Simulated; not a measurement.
# A convergence test on Sr2TaGaO6 (I4/m): k mesh of the density

Aim: see how gap, energy and time of Sr2TaGaO6 (I4/m) follow the k mesh of the density.

Method: DFT, r2SCAN, plane waves, PAW; PAW set soft_1.

Most raw output is cut from this account.

## 1. The structure

Symmetry: I4/m, No. 87, tetragonal system. Conventional cell: a = 5.575 Å, b = 5.575 Å, c = 7.895 Å, α = 90.00°, β = 90.00°, γ = 90.00°. Nearest to Sr lie 12 O at 2.70 to 2.89 Å. Ta has 6 O at 1.97 to 1.98 Å nearest. Nearest to Ga lie 6 O at 1.97 to 1.98 Å. Nearest to O lie 1 Ga at 1.97 Å and 1 Ta at 1.97 Å and 4 Sr at 2.79 Å. Nearest to O lie 1 Ga at 1.98 Å and 1 Ta at 1.98 Å and 4 Sr at 2.70 to 2.89 Å. Farther neighbours and most contacts between anions are not listed.

The cell and positions come from the Crystallography Open Database and are kept as given unless a step says otherwise. Spin-orbit coupling is left out unless a step names it.

## 2. k mesh of the density: 2×2×2

File input.yaml:

```yaml
crystal:
  lattice:
    - [-2.787695, 2.787695, 3.94745]
    - [2.787695, -2.787695, 3.94745]
    - [2.787695, 2.787695, -3.94745]
  atoms:
    - { symbol: Sr, position: [0.75, 0.25, 0.5] }
    - { symbol: Sr, position: [0.25, 0.75, 0.5] }
    - { symbol: Ta, position: [0.5, 0.5, 0.0] }
    - { symbol: Ga, position: [0.0, 0.0, 0.0] }
    - { symbol: O, position: [0.2499, 0.2499, 0.0] }
    - { symbol: O, position: [0.7501, 0.7501, 0.0] }
    - { symbol: O, position: [0.2327, 0.2671, 0.4998] }
    - { symbol: O, position: [0.2671, 0.7673, 0.0344] }
    - { symbol: O, position: [0.7673, 0.7329, 0.5002] }
    - { symbol: O, position: [0.7329, 0.2327, 0.9656] }
kpoints:
  mp_grid: { grid: [2, 2, 2] }
  band_path:
    path:
      - [0.0, 0.0, 0.0]
      - [0.0, 0.0, 0.5]
      - [0.25, 0.25, 0.25]
      - [0.0, 0.5, 0.0]
      - [0.5, 0.5, -0.5]
      - [0.37468013, 0.62531987, -0.37468013]
      - [-0.37468013, 0.37468013, 0.37468013]
      - [-0.24936026, 0.24936026, 0.5]
    npoints: 1
hamiltonian:
  xc: r2scan
  pseudopotentials: { kind: paw, paw: { folder: soft_1 } }
scf:
  occupations: { method: fixed }
  n_extra_bands: 7
output:
  eigenvalues: true
  forces: true
  stress: true
```

Launch:

```sh
> dft run input.yaml --threads 24 --pin off --max-ram 82944MiB --backend cuda --events-out ev --progress --plain --runs-dir out --devices 1 --max-vram 78GiB
```

Wall time 1.3 s (1 × NVIDIA GB200 (shared by 2 runs) with 24 threads of Arm Neoverse V2, shared host); peak memory 1.2 GiB.

Numbers from this step:

```
pressure             : 0.4467 GPa
gap                  : 4.526 eV
valence top at       : Γ
conduction bottom at : Γ
least direct gap     : 4.526 eV
```

The gap is direct, at Γ.

## 3. k mesh of the density: 4×4×4

Changes to input.yaml since step 2:

```diff
@@ -17,3 +17,3 @@
 kpoints:
-  mp_grid: { grid: [2, 2, 2] }
+  mp_grid: { grid: [4, 4, 4] }
   band_path:
```

Wall time 1.3 s (1 × NVIDIA GB200 (shared by 2 runs) with 24 threads); peak memory 1.2 GiB.

This step gave:

| Property | Result |
| --- | --- |
| pressure | 0.05654 GPa |
| gap | 4.569 eV |
| valence top at | Γ |
| conduction bottom at | Γ |
| least direct gap | 4.569 eV |

The gap is 4.569 eV, +0.043 eV from the run before at this level.

## 4. k mesh of the density: 6×6×6 (the default)

input.yaml, the sections that differ from step 3:

```yaml
kpoints:
  mp_grid: { grid: [6, 6, 6] }
  band_path:
    path:
      - [[0.0, 0.0, 0.0], [0.0, 0.0, 0.5], [0.25, 0.25, 0.25], [0.0, 0.5, 0.0], [0.0, 0.0, 0.0], [0.5, 0.5, -0.5], [0.37468013, 0.62531987, -0.37468013]]
      - [[-0.37468013, 0.37468013, 0.37468013], [0.0, 0.0, 0.0]]
      - [[0.0, 0.0, 0.5], [-0.24936026, 0.24936026, 0.5]]
      - [[0.5, 0.5, -0.24936026], [0.5, 0.5, -0.5]]
    npoints: 10
scf:
  occupations: { method: fermi_dirac, width: 0.02 }
  n_extra_bands: 7
# crystal, hamiltonian, output: as in step 3
```

It took 2.2 s on 1 × NVIDIA GB200 (shared by 2 runs) with 24 threads; peak memory 1.2 GiB; 13 s of CPU time.

This step gave:

```yaml
pressure: 0.05649 GPa
gap: 4.569 eV
valence_top_at: Γ
conduction_bottom_at: Γ
least_direct_gap: 4.569 eV
```

The gap is 4.569 eV, as in the run before at this level.

## 5. k mesh of the density: 8×8×8

input.yaml, the sections that differ from step 4:

```yaml
kpoints:
  mp_grid: { grid: [8, 8, 8] }
  band_path:
    path:
      - [0.0, 0.0, 0.0]
      - [0.0, 0.0, 0.5]
      - [0.25, 0.25, 0.25]
      - [0.0, 0.5, 0.0]
      - [0.5, 0.5, -0.5]
      - [0.37468013, 0.62531987, -0.37468013]
      - [-0.37468013, 0.37468013, 0.37468013]
      - [-0.24936026, 0.24936026, 0.5]
    npoints: 1
scf:
  occupations: { method: fixed }
  n_extra_bands: 7
# crystal, hamiltonian, output: as in step 4
```

Wall time 2.2 s (1 × NVIDIA GB200 (shared by 2 runs) with 24 threads); peak memory 1.2 GiB; 6.8 s of CPU time.

This step gave:

```
pressure             : 0.05636 GPa
gap                  : 4.569 eV
valence top at       : Γ
conduction bottom at : Γ
least direct gap     : 4.569 eV
```

The gap is 4.569 eV, as in the run before at this level.

## 6. The series

Differences are against the last row; a negative gap means that bands overlap, and a run with a band path holds that path's time. Times are wall times on 1 × NVIDIA GB200 (shared by 2 runs) with 24 threads of Arm Neoverse V2, shared host, good to a factor of about two.

```
k mesh of the density  gap (eV)  direct gap (eV)  gap error (eV)  energy error (meV/atom)  irreducible k   time
                2×2×2     4.526            4.526          −0.044                    +23.9              4  1.3 s
                4×4×4     4.569            4.569         −0.0004                     +0.1             14  1.3 s
                6×6×6     4.569            4.569          +0.000                     +0.0             36  2.2 s
                8×8×8     4.569            4.569          +0.000                     +0.0             78  2.2 s
```

## 7. What came out

| Item | Value |
| --- | --- |
| 2×2×2 | 4.526 eV |
| 4×4×4 | 4.569 eV |
| 6×6×6 | 4.569 eV |
| 8×8×8 | 4.569 eV |

In words: The gap holds to 0.02 eV from 4×4×4 on. At 2×2×2 the gap is off by −0.044 eV and the energy by +24 meV/atom. The gap is read over the mesh and added points near the edges, so meshes differ mainly through the density and, for a hybrid, the exchange operator.

[Paths, hosts, dates, memory and timing lines, banners, echoed tables and standing remarks are left out of the program output.]

[Logs are printed without paths, hosts, clocks, repeated set-up lines and the standing remarks that a program may print on its own settings, such as how far it seeks lower states.]

[Runs of the session that timed out or met a known fault of the program may be left out.]

[Cells called generated may have been cut or substituted from an entry of the Crystallography Open Database or the Materials Project.]

[Hosts, paths, dates, database ids (printed as entryN), source tags and the programs' standing remarks are cut or masked in the printed files.]
